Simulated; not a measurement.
## AlN (F-43m): Na_i (void), q = 0

Aim: the structure, spin and electronic states of Na_i (void) in AlN (F-43m) with charge 0. The model is a cell of 54 host atoms with 1 Na put in.

Main program and level: unnamed code; plane-wave PAW DFT, r2SCAN; relaxation and single points of a defect supercell.

## Step 1: The structure

The cell holds 55 atoms: 27 Al, 27 N and 1 Na. Its edges and angles: a = 9.269 Å, b = 9.269 Å, c = 9.269 Å, α = 60.0°, β = 60.0°, γ = 60.0°. It derives from AlN (space group F-43m). Nearest the centre at fractional (0.167, 0.833, 0.833): Na55 at 0.00 Å, N18 at 1.89 Å, N36 at 1.89 Å, N14 at 1.89 Å, N6 at 1.89 Å, Al35 at 2.18 Å, Al31 at 2.18 Å, Al23 at 2.18 Å.

As a file:

```xyz
55
Lattice="0.0000 6.5542 6.5542 6.5542 0.0000 6.5542 6.5542 6.5542 0.0000" Properties=species:S:1:pos:R:3 pbc="T T T"
Al    0.0000    0.0000    0.0000
N     1.0924    1.0924    1.0924
Al    2.1847    2.1847    0.0000
N     3.2771    3.2771    1.0924
Al    4.3695    4.3695    0.0000
N     5.4618    5.4618    1.0924
Al    2.1847    0.0000    2.1847
N     3.2771    1.0924    3.2771
Al    4.3695    2.1847    2.1847
N     5.4618    3.2771    3.2771
Al    6.5542    4.3695    2.1847
N     7.6466    5.4618    3.2771
Al    4.3695    0.0000    4.3695
N     5.4618    1.0924    5.4618
Al    6.5542    2.1847    4.3695
N     7.6466    3.2771    5.4618
Al    8.7389    4.3695    4.3695
N     9.8313    5.4618    5.4618
Al    0.0000    2.1847    2.1847
N     1.0924    3.2771    3.2771
Al    2.1847    4.3695    2.1847
N     3.2771    5.4618    3.2771
Al    4.3695    6.5542    2.1847
N     5.4618    7.6466    3.2771
Al    2.1847    2.1847    4.3695
N     3.2771    3.2771    5.4618
Al    4.3695    4.3695    4.3695
N     5.4618    5.4618    5.4618
Al    6.5542    6.5542    4.3695
N     7.6466    7.6466    5.4618
Al    4.3695    2.1847    6.5542
N     5.4618    3.2771    7.6466
Al    6.5542    4.3695    6.5542
N     7.6466    5.4618    7.6466
Al    8.7389    6.5542    6.5542
N     9.8313    7.6466    7.6466
Al    0.0000    4.3695    4.3695
N     1.0924    5.4618    5.4618
Al    2.1847    6.5542    4.3695
N     3.2771    7.6466    5.4618
Al    4.3695    8.7389    4.3695
N     5.4618    9.8313    5.4618
Al    2.1847    4.3695    6.5542
N     3.2771    5.4618    7.6466
Al    4.3695    6.5542    6.5542
N     5.4618    7.6466    7.6466
Al    6.5542    8.7389    6.5542
N     7.6466    9.8313    7.6466
Al    4.3695    4.3695    8.7389
N     5.4618    5.4618    9.8313
Al    6.5542    6.5542    8.7389
N     7.6466    7.6466    9.8313
Al    8.7389    8.7389    8.7389
N     9.8313    9.8313    9.8313
Na   10.9236    6.5542    6.5542
```

The host's dielectric constants go in as inputs: 4.64 for the electrons alone, 8.51 with the ions, computed on the host (DFPT, PBEsol, on the r2SCAN cell), and a cell off the functional's own equilibrium shifts the ionic part.

The cell's shortest repeat is 9.3 Å.

The run is spin-polarised, with the moment locked to 1 μB.

## Step 2: Geometry, r2SCAN

Each atom starts 0.05 Å or so off its site in a random direction: a symmetric start keeps its symmetry, and would miss off-centre moves and Jahn–Teller distortions. Forces are taken at one point at (¼, ¼, ¼). The electron count is odd, so at least one spin is unpaired; this run locks the moment at 1 μB.

Input file q0_M1.relax/input.yaml:

```yaml
crystal:
  lattice:
    - [0.0, 6.55418986, 6.55418986]
    - [6.55418986, 0.0, 6.55418986]
    - [6.55418986, 6.55418986, 0.0]
  atoms:
    - { symbol: Al, position: [0.0, 0.0, 0.0] }
    - { symbol: "N", position: [0.08333333, 0.08333333, 0.08333333] }
    - { symbol: Al, position: [0.0, 0.0, 0.33333333] }
    - { symbol: "N", position: [0.08333333, 0.08333333, 0.41666667] }
    - { symbol: Al, position: [0.0, 0.0, 0.66666667] }
    - { symbol: "N", position: [0.08333333, 0.08333333, 0.75] }
    - { symbol: Al, position: [0.0, 0.33333333, 0.0] }
    - { symbol: "N", position: [0.08333333, 0.41666667, 0.08333333] }
    - { symbol: Al, position: [0.0, 0.33333333, 0.33333333] }
    - { symbol: "N", position: [0.08333333, 0.41666667, 0.41666667] }
    - { symbol: Al, position: [0.0, 0.33333333, 0.66666667] }
    - { symbol: "N", position: [0.08333333, 0.41666667, 0.75] }
    - { symbol: Al, position: [0.0, 0.66666667, 0.0] }
    - { symbol: "N", position: [0.08333333, 0.75, 0.08333333] }
    - { symbol: Al, position: [0.0, 0.66666667, 0.33333333] }
    - { symbol: "N", position: [0.08333333, 0.75, 0.41666667] }
    - { symbol: Al, position: [0.0, 0.66666667, 0.66666667] }
    - { symbol: "N", position: [0.08333333, 0.75, 0.75] }
    - { symbol: Al, position: [0.33333333, 0.0, 0.0] }
    - { symbol: "N", position: [0.41666667, 0.08333333, 0.08333333] }
    - { symbol: Al, position: [0.33333333, 0.0, 0.33333333] }
    - { symbol: "N", position: [0.41666667, 0.08333333, 0.41666667] }
    - { symbol: Al, position: [0.33333333, 0.0, 0.66666667] }
    - { symbol: "N", position: [0.41666667, 0.08333333, 0.75] }
    - { symbol: Al, position: [0.33333333, 0.33333333, 0.0] }
    - { symbol: "N", position: [0.41666667, 0.41666667, 0.08333333] }
    - { symbol: Al, position: [0.33333333, 0.33333333, 0.33333333] }
    - { symbol: "N", position: [0.41666667, 0.41666667, 0.41666667] }
    - { symbol: Al, position: [0.33333333, 0.33333333, 0.66666667] }
    - { symbol: "N", position: [0.41666667, 0.41666667, 0.75] }
    - { symbol: Al, position: [0.33333333, 0.66666667, 0.0] }
    - { symbol: "N", position: [0.41666667, 0.75, 0.08333333] }
    - { symbol: Al, position: [0.33333333, 0.66666667, 0.33333333] }
    - { symbol: "N", position: [0.41666667, 0.75, 0.41666667] }
    - { symbol: Al, position: [0.33333333, 0.66666667, 0.66666667] }
    - { symbol: "N", position: [0.41666667, 0.75, 0.75] }
    - { symbol: Al, position: [0.66666667, 0.0, 0.0] }
    - { symbol: "N", position: [0.75, 0.08333333, 0.08333333] }
    - { symbol: Al, position: [0.66666667, 0.0, 0.33333333] }
    - { symbol: "N", position: [0.75, 0.08333333, 0.41666667] }
    - { symbol: Al, position: [0.66666667, 0.0, 0.66666667] }
    - { symbol: "N", position: [0.75, 0.08333333, 0.75] }
    - { symbol: Al, position: [0.66666667, 0.33333333, 0.0] }
    - { symbol: "N", position: [0.75, 0.41666667, 0.08333333] }
    - { symbol: Al, position: [0.66666667, 0.33333333, 0.33333333] }
    - { symbol: "N", position: [0.75, 0.41666667, 0.41666667] }
    - { symbol: Al, position: [0.66666667, 0.33333333, 0.66666667] }
    - { symbol: "N", position: [0.75, 0.41666667, 0.75] }
    - { symbol: Al, position: [0.66666667, 0.66666667, 0.0] }
    - { symbol: "N", position: [0.75, 0.75, 0.08333333] }
    - { symbol: Al, position: [0.66666667, 0.66666667, 0.33333333] }
    - { symbol: "N", position: [0.75, 0.75, 0.41666667] }
    - { symbol: Al, position: [0.66666667, 0.66666667, 0.66666667] }
    - { symbol: "N", position: [0.75, 0.75, 0.75] }
    - { symbol: Na, position: [0.166667, 0.833333, 0.833333] }
  host:
    repeats: [3, 3, 3]
    atoms:
      - { symbol: Al, position: [0.0, 0.0, 0.0] }
      - { symbol: "N", position: [0.25, 0.25, 0.25] }
basis:
  ecutwfc: 500
  xc_grid: 2
hamiltonian:
  xc: r2scan
  pseudopotentials: { kind: paw, paw: { folder: soft_1 } }
kpoints:
  mp_grid: { grid: [1, 1, 1], shift: [0.25, 0.25, 0.25] }
magnetization:
  spin_polarized: true
  initial_magnetization: 1
  spin_locking: { lock_magnetization: hard }
scf:
  occupations: { method: fixed }
  max_iter: 100
output:
  forces: true
  charged_corrections:
    epsilon: 4.64
    static_epsilon: 8.51
    defect_position: [0.166667, 0.833333, 0.833333]
relax:
  f_tol: 0.02
  max_steps: 80
  random_displacement: { amplitude: 0.05, seed: 2095 }
checkpoint:
  write: "../q0_M1.relax.run"
  compress: false
  write_wavefunctions: true
  write_every: 100000
```

Started as:

```bash
$ dft run input.yaml --threads 4 --pin off --max-ram 7536MiB --backend cpu --events-out ev --progress --plain --runs-dir out
```

Numbers of over 12 decimals in the logs are rounded to 6 here.

What it wrote:

```text
[... repeated set-up lines and file paths are left out, and long positions are rounded to six places ...]
Warning: This run holds its total moment fixed (magnetization.spin_locking.lock_magnetization: hard) and mixes its density by anderson or broyden (scf.mixing.algorithm, typed or taken by auto). [...]
Engine: dft, x86_64-unknown-linux-gnu
Pseudopotentials: kind: paw
Pseudopotential: Al, paw, valence charge 3, recommended cutoff 500 eV (meta_gga), soft_1/Al.paw
Pseudopotential: N, paw, valence charge 5, recommended cutoff 500 eV (meta_gga), soft_1/N.paw
Pseudopotential: Na, paw, valence charge 9, recommended cutoff 500 eV (meta_gga), soft_1/Na.paw
Functional definition: r2SCAN
  parameter k0 = 0.174
  parameter k1 = 0.065
  parameter a1 = 4.9479
  exchange = r2scan_x(k0 = k0, k1 = k1, a1 = a1)
  correlation = r2scan_c
Crystal: 55 atoms, lattice volume = 563.102 Å³
Basis set: ecut = 500 eV, 14331 PW (Γ), exchange–correlation on 144×144×144 points (8 copies of the dense FFT grid, shifted against one another)
Bands: 168, of which v1, the nominal top of the filled ones, is band 113 counted from 1 (112 counted from 0)
Symmetry: 1 space group operations
k-points: 1
Non-local potential: Al, projectors of the file, l = 0: 2, l = 1: 2, l = 2: 1
Non-local potential: N, projectors of the file, l = 0: 2, l = 1: 2, l = 2: 1
Non-local potential: Na, projectors of the file, l = 0: 3, l = 1: 2, l = 2: 1
PAW form: soft (Blöchl's): semilocal exchange-correlation on the pseudo side does not see the compensation charge
PAW frozen core: Al, regenerated for the run's functional (the file was generated under x = pbe(κ = 0.804, μ = 0.219515), c = pbe(β = 0.066725))
PAW frozen core: N, regenerated for the run's functional (the file was generated under x = pbe(κ = 0.804, μ = 0.219515), c = pbe(β = 0.066725))
PAW frozen core: Na, regenerated for the run's functional (the file was generated under x = pbe(κ = 0.804, μ = 0.219515), c = pbe(β = 0.066725))
PAW one-centre angular grid: Al, 302 points (default); XC on 160 Gauss nodes
PAW one-centre angular grid: N, 302 points (default); XC on 160 Gauss nodes
PAW one-centre angular grid: Na, 302 points (default); XC on 317 of its mesh's 2451 points in the sphere
Initial density: superposition of atomic densities (chi_scale 0.1, normalization cell, long waves kept (reshape's long-wave potential 0.25 eV rms))
Starting moments: Σ|m| = 1 μB on 55 of 55 sites
Initial wavefunctions: pseudopotential atomic-orbital guess
Functional: x = r2scan, c = r2scan; τ floored in thin density (d = 2e-4 eV/Å³)
SCF iter   1: F=—  HF=-26572.651715 eV  |F-HF|=—  |Δ(HF+E_count)|=         —  Δρ=6.84e-2 (↑6.81e-2 ↓6.84e-2)  dr2=1.32e2  dr2_τ=3.71e0  dr2_m=3.12e-2  M=1.000 μB ∫|m|=1.003 μB  β_m=1.20  ethr=3.10e-3  ⟨swp⟩=5.0  Hψ=1100  notcnv=0  defer=104
preconditioner: auto → Resta (q_TF=auto, 2.341 Å⁻¹)  ε∞=3.3  [insulator: Δε(μ)=0.323 eV  Ē_g=15.296 eV  n_scr=112 (ndim 8)  ℏωp=23.1 eV  f_vac=0.000  ε∞_Penn≈3.3]
spin=Collinear: Resta preconditioning applied to the charge; magnetization (m = ρ↑ − ρ↓) channel mixes plain (no charge-response kernel on spin).
SCF iter   2: F=—  HF=-26547.221244 eV  |F-HF|=—  |Δ(HF+E_count)|=    2.54e1  Δρ=3.60e-2 (↑3.57e-2 ↓3.60e-2)  dr2=3.79e1  dr2_τ=2.84e-1  dr2_m=9.91e-3  M=1.000 μB ∫|m|=1.100 μB  β_m=1.20  ethr=3.10e-3  ⟨swp⟩=3.0  Hψ=595  notcnv=0  defer=104  κ⁻¹=1.0e0(r=1)
SCF iter   3: F=—  HF=-26542.235248 eV  |F-HF|=—  |Δ(HF+E_count)|=    4.99e0  Δρ=1.79e-2 (↑1.79e-2 ↓1.79e-2)  dr2=5.13e0  dr2_τ=4.77e-2  dr2_m=4.35e-3  M=1.000 μB ∫|m|=1.188 μB  β_m=1.20  ethr=3.10e-3  ⟨swp⟩=3.0  Hψ=535  notcnv=0  defer=106  κ⁻¹=6.7e-2(r=2)
SCF iter   4: F=—  HF=-26542.604557 eV  |F-HF|=—  |Δ(HF+E_count)|=   3.69e-1  Δρ=1.17e-2 (↑1.17e-2 ↓1.17e-2)  dr2=1.62e0  dr2_τ=2.23e-2  dr2_m=1.63e-3  M=1.000 μB ∫|m|=1.157 μB  β_m=1.20  ethr=2.28e-3  ⟨swp⟩=2.5  Hψ=416  notcnv=0  defer=105  κ⁻¹=8.6e-3(r=3)
SCF iter   5: F=—  HF=-26542.689571 eV  |F-HF|=—  |Δ(HF+E_count)|=   8.50e-2  Δρ=2.86e-3 (↑2.79e-3 ↓2.86e-3)  dr2=1.90e-1  dr2_τ=1.51e-3  dr2_m=5.33e-4  M=1.000 μB ∫|m|=1.139 μB  β_m=1.20  ethr=7.19e-4  ⟨swp⟩=2.5  Hψ=384  notcnv=0  defer=106  κ⁻¹=5.4e-4(r=4)
SCF iter   6: F=—  HF=-26542.705586 eV  |F-HF|=—  |Δ(HF+E_count)|=   1.60e-2  Δρ=1.10e-3 (↑9.25e-4 ↓1.10e-3)  dr2=2.17e-2  dr2_τ=2.13e-4  dr2_m=9.09e-4  M=1.000 μB ∫|m|=1.136 μB  β_m=1.20  ethr=8.44e-5  ⟨swp⟩=2.5  Hψ=404  notcnv=0  defer=107  κ⁻¹=2.1e-4(r=5)
SCF iter   7: F=—  HF=-26542.722824 eV  |F-HF|=—  |Δ(HF+E_count)|=   1.72e-2  Δρ=9.35e-4 (↑9.35e-4 ↓5.03e-4)  dr2=2.09e-2  dr2_τ=6.88e-5  dr2_m=1.17e-3  M=1.000 μB ∫|m|=1.131 μB  β_m=1.20  ethr=9.64e-6  ⟨swp⟩=3.5  Hψ=440  notcnv=0  defer=107  κ⁻¹=8.2e-5(r=6)
SCF iter   8: F=—  HF=-26542.724463 eV  |F-HF|=—  |Δ(HF+E_count)|=   1.64e-3  Δρ=9.37e-4 (↑9.37e-4 ↓4.78e-4)  dr2=2.22e-2  dr2_τ=6.38e-5  dr2_m=1.02e-3  M=1.000 μB ∫|m|=1.132 μB  β_m=1.20  ethr=9.28e-6  ⟨swp⟩=2.5  Hψ=244  notcnv=0  defer=107  κ⁻¹=1.8e-6(r=7)
SCF iter   9: F=—  HF=-26542.725119 eV  |F-HF|=—  |Δ(HF+E_count)|=   6.56e-4  Δρ=8.61e-4 (↑8.61e-4 ↓4.78e-4)  dr2=1.79e-2  dr2_τ=6.07e-5  dr2_m=7.79e-4  M=1.000 μB ∫|m|=1.134 μB  β_m=1.20  ethr=9.28e-6  ⟨swp⟩=2.5  Hψ=404  notcnv=0  defer=107  κ⁻¹=6.5e-7(r=8)
[...]
relax step   4: F+E_penalty+E_count = -26545.66998934 eV  Δ(F+E_penalty+E_count) = -8.579e-1 eV  max|allowed force component| = 3.341e-1 eV/Å  Δτ_max = 0.1596 Å  (8 SCF iters, dr2 threshold 1.00e-4 eV, accepted)
relax step   5: F+E_penalty+E_count = -26545.70217748 eV  Δ(F+E_penalty+E_count) = -3.219e-2 eV  max|allowed force component| = 1.584e-1 eV/Å  Δτ_max = 0.0182 Å  (8 SCF iters, dr2 threshold 6.98e-6 eV, accepted)
relax step   6: F+E_penalty+E_count = -26545.70522407 eV  Δ(F+E_penalty+E_count) = -3.047e-3 eV  max|allowed force component| = 9.326e-2 eV/Å  Δτ_max = 0.0063 Å  (7 SCF iters, dr2 threshold 1.57e-6 eV, accepted)
relax step   7: F+E_penalty+E_count = -26545.70567636 eV  Δ(F+E_penalty+E_count) = -4.523e-4 eV  max|allowed force component| = 4.120e-2 eV/Å  Δτ_max = 0.0032 Å  (6 SCF iters, dr2 threshold 1.95e-6 eV, accepted)
[...]
relax step   8: F+E_penalty+E_count = -26545.70579779 eV  Δ(F+E_penalty+E_count) = -1.214e-4 eV  max|allowed force component| = 7.635e-3 eV/Å  Δτ_max = 0.0025 Å  (7 SCF iters, accepted)
NSCF: frozen V_eff on 1 k-points
the band table was solved once a step of the walk had ended and its energy, with any forces and stress, was formed, with the checks that follow a solve (1971 applications of the Hamiltonian). They found nothing against the state; [...]
iter 1 solved again at ethr=1.53e-12 eV; its pass at ethr=3.10e-3 eV (dr2=3.45e-9 eV) is discarded
SCF iter   1: F=—  HF=-26545.705798 eV  |F-HF|=—  |Δ(HF+E_count)|=         —  Δρ=5.22e-7 (↑5.22e-7 ↓4.76e-7)  dr2=3.44e-9  dr2_τ=6.41e-11  dr2_m=8.88e-11  M=1.000 μB ∫|m|=1.104 μB  β_m=1.20  ethr=1.53e-12  ⟨swp⟩=2.0  Hψ=1156  notcnv=0
SCF iter   2: F=-26545.705798 eV  HF=-26545.705798 eV  |F-HF|=8.66e-10  |Δ(HF+E_count)|=   1.12e-9  Δρ=3.64e-7 (↑3.53e-7 ↓3.64e-7)  dr2=1.88e-9  dr2_τ=3.05e-11  dr2_m=4.24e-12  M=1.000 μB ∫|m|=1.104 μB  ethr=1.53e-12  ⟨swp⟩=2.5  Hψ=558  notcnv=0
SCF 9 converged in 2 iterations: F = -26545.705798 eV  dr2 = 1.88e-9
NSCF: frozen V_eff on 1 k-points
the band table was solved once a step of the walk had ended and its energy, with any forces and stress, was formed, with the checks that follow a solve (1293 applications of the Hamiltonian). They found nothing against the state; [...]
SCF converged after 2 iterations
Stability not checked: this state was not tested for a lower state beside it, because the mixer in use, unlike msr1, does not test its closes by its own steps (another_mixer; see scf.mixing.algorithm and scf.lower_state_search)
Magnetization: 1.0000 μB (113.0000 up, 112.0000 down)
Absolute magnetization: 1.1052 μB (∫|ρ↑−ρ↓|, with the PAW one-centre terms)
Spin contamination: 0.0041 ħ² per cell (⟨S²⟩ above its minimum at these occupations)
Per-site moments (μB) at R_I (Å): [(0.00873473, 0.759692), (0.00191614, 0.779270), (0.000867712, 0.777095), [... 52 left out ...]
Free energy (F): -26545.705798 eV
Harris-Foulkes:  -26545.705798 eV  (|F-HF|=8.66e-10)
Internal energy: -26545.705798 eV  (E = F + TS)
E sigma→0 (E₀):  -26545.705798 eV
Fermi energy:    11.095536 (↑ 11.095536, ↓ 6.898948) eV
--- Per-component energies (eV) ---
  E_band       = 185.481728
  E_kinetic    = 4403.739098
  E_local      = -7362.683148  (includes V_loc(G=0)·N_el)
  E_nonlocal   = 1462.894352
  E_hartree    = 2764.923059
  E_xc         = -2641.781878
  E_vxc        = -3243.576696  (∫ρ·V_xc dr)
  E_paw        = -16635.201699  (= ΣΔE_a)
  E_vpaw       = -778.518710  (= ΣTr[D̂ρ^β])
  E_aug_tail   = -0.000203  (compensation charges beyond the density's cutoff)
  E_vtau       = 173.780916  (kinetic-family band-sum trace: ∫τ·v_τ [+ j·A + Jᵃ·Aᵃ] dr)
  E_ewald      = -8535.147943
  E_core_change = -2.447436  (= ΣΔE_core)
  E_smearing   = -0.000000  (= −TS)
  E_closure    = 0.000000  (closes the sum)
  Σ components = -26545.705798   (vs F -26545.705798, Δ=0.00e0)
--- Forces (eV/Å), atoms counted from 1 ---
  atom   1  Al     0.00380745     0.00045211     0.00126104
  atom   2  N     -0.00085326    -0.00152976    -0.00184826
  [... 2 atoms left out ...]
  atom   5  Al     0.00114038    -0.00070207     0.00129926
  atom   6  N      0.00185278    -0.00413143     0.00024416
  [... 6 atoms left out ...]
  atom  13  Al    -0.00198388     0.00436262     0.00024687
  atom  14  N     -0.00319906    -0.00022082    -0.00575441
  [... 3 atoms left out ...]
  atom  18  N      0.00074754     0.00149395    -0.00443713
  [... 4 atoms left out ...]
  atom  23  Al     0.00094039     0.00024304     0.00719465
  [... 7 atoms left out ...]
  atom  31  Al    -0.00159163     0.00152483     0.00056960
  [... 3 atoms left out ...]
  atom  35  Al    -0.00010705     0.00459033     0.00103487
  atom  36  N     -0.00386401     0.00322323    -0.00407511
  [... 18 atoms left out ...]
  atom  55  Na     0.00202332    -0.00793911     0.00625225
  max |Σ_I F_I| component: 1.72e-2 eV/Å
--- Band table (eV) ---
  k-point 0 ↑: bands = ["-45.3884", "-16.0823", "-16.0817", "-16.0635", [... 160 left out ...] "18.7314", "18.8304", "18.9216", "18.9916"]
  k-point 0 ↓: bands = ["-45.3781", "-16.0752", "-16.0749", "-16.0324", [... 160 left out ...] "18.8097", "18.8708", "18.9946", "19.0777"]
--- Relaxed structure (8 steps of the walk, 8 accepted, 0 SCFs on fresh bases) ---
  F+E_penalty+E_count = -26545.70579779 eV   max|allowed force component| = 7.635e-3 eV/Å
  atoms:
    - { symbol: Al, position: [-0.014408, 0.008313, 0.008049] }
    - { symbol: N, position: [0.082997, 0.084584, 0.084249] }
    [... 2 atoms left out ...]
    - { symbol: Al, position: [-0.014018, 0.008029, 0.666031] }
    - { symbol: N, position: [0.087341, 0.095372, 0.742721] }
    [... 6 atoms left out ...]
    - { symbol: Al, position: [-0.014132, 0.666396, 0.007770] }
    - { symbol: N, position: [0.087307, 0.743024, 0.095208] }
    [... 3 atoms left out ...]
    - { symbol: N, position: [0.087290, 0.743461, 0.743082] }
    [... 4 atoms left out ...]
    - { symbol: Al, position: [0.344376, 0.013415, 0.655474] }
    [... 7 atoms left out ...]
    - { symbol: Al, position: [0.344382, 0.655769, 0.013209] }
    [... 3 atoms left out ...]
    - { symbol: Al, position: [0.344242, 0.655551, 0.655170] }
    - { symbol: N, position: [0.427946, 0.747394, 0.747014] }
    [... 18 atoms left out ...]
    - { symbol: Na, position: [0.168766, 0.833598, 0.833531] }
```

It took 2.9 min on 4 threads of Intel Xeon Platinum 8259CL at 2.50GHz (Skylake/Cascade Lake), shared host; peak memory 1.9 GiB.

The steps of the relaxation:

```
step  energy less that of the first step (eV)  largest force component (eV/Å)
   1                                   0.0000                          4.3763
   2                                  -2.0551                          2.3767
   3                                  -2.0856                          1.9757
   4                                  -2.9436                          0.3341
   5                                  -2.9758                          0.1584
   6                                  -2.9788                          0.0933
   7                                  -2.9793                          0.0412
   8                                  -2.9794                          0.0076
```

The atoms that moved most (Å, from the sites as typed, ahead of the random displacement, the mean shift of all atoms taken out):

```
atom      dx      dy      dz  length
Al35  -0.154  -0.011  -0.010   0.155
Al31   0.009   0.152  -0.008   0.153
Al23   0.009  -0.008   0.151   0.152
 Al1   0.101  -0.049  -0.049   0.123
Al13   0.043  -0.049  -0.103   0.122
 Al5   0.043  -0.103  -0.048   0.121
 N14   0.026   0.097  -0.029   0.104
  N6   0.025  -0.028   0.096   0.103
```

The largest force component ends at 0.0076 eV/Å, within the tolerance of 0.02 eV/Å. The energy fell by 2.98 eV, counted from the randomly displaced start.

Neighbours of Na55 at the end:

```
atom  distance (Å)
 N36         1.962
 N14         1.981
  N6         1.982
 N18         1.984
 Al1         2.290
Al13         2.296
 Al5         2.297
Al31         2.329
Al23         2.330
Al35         2.336
```

(Continued in part 2 of 2.)

[Logs are printed without paths, hosts, clocks, repeated set-up lines and the standing remarks that a program may print on its own settings, such as how far it seeks lower states.]

[Hosts, paths, dates, database ids (printed as entryN), source tags and the programs' standing remarks are cut or masked in the printed files.]

[A defect's name tells the site on which it was built; relaxed atoms can leave that site.]

[For some hosts the program warned that the k-mesh of the response run may be too coarse for force constants and the static dielectric constant; such warnings are not shown here.]
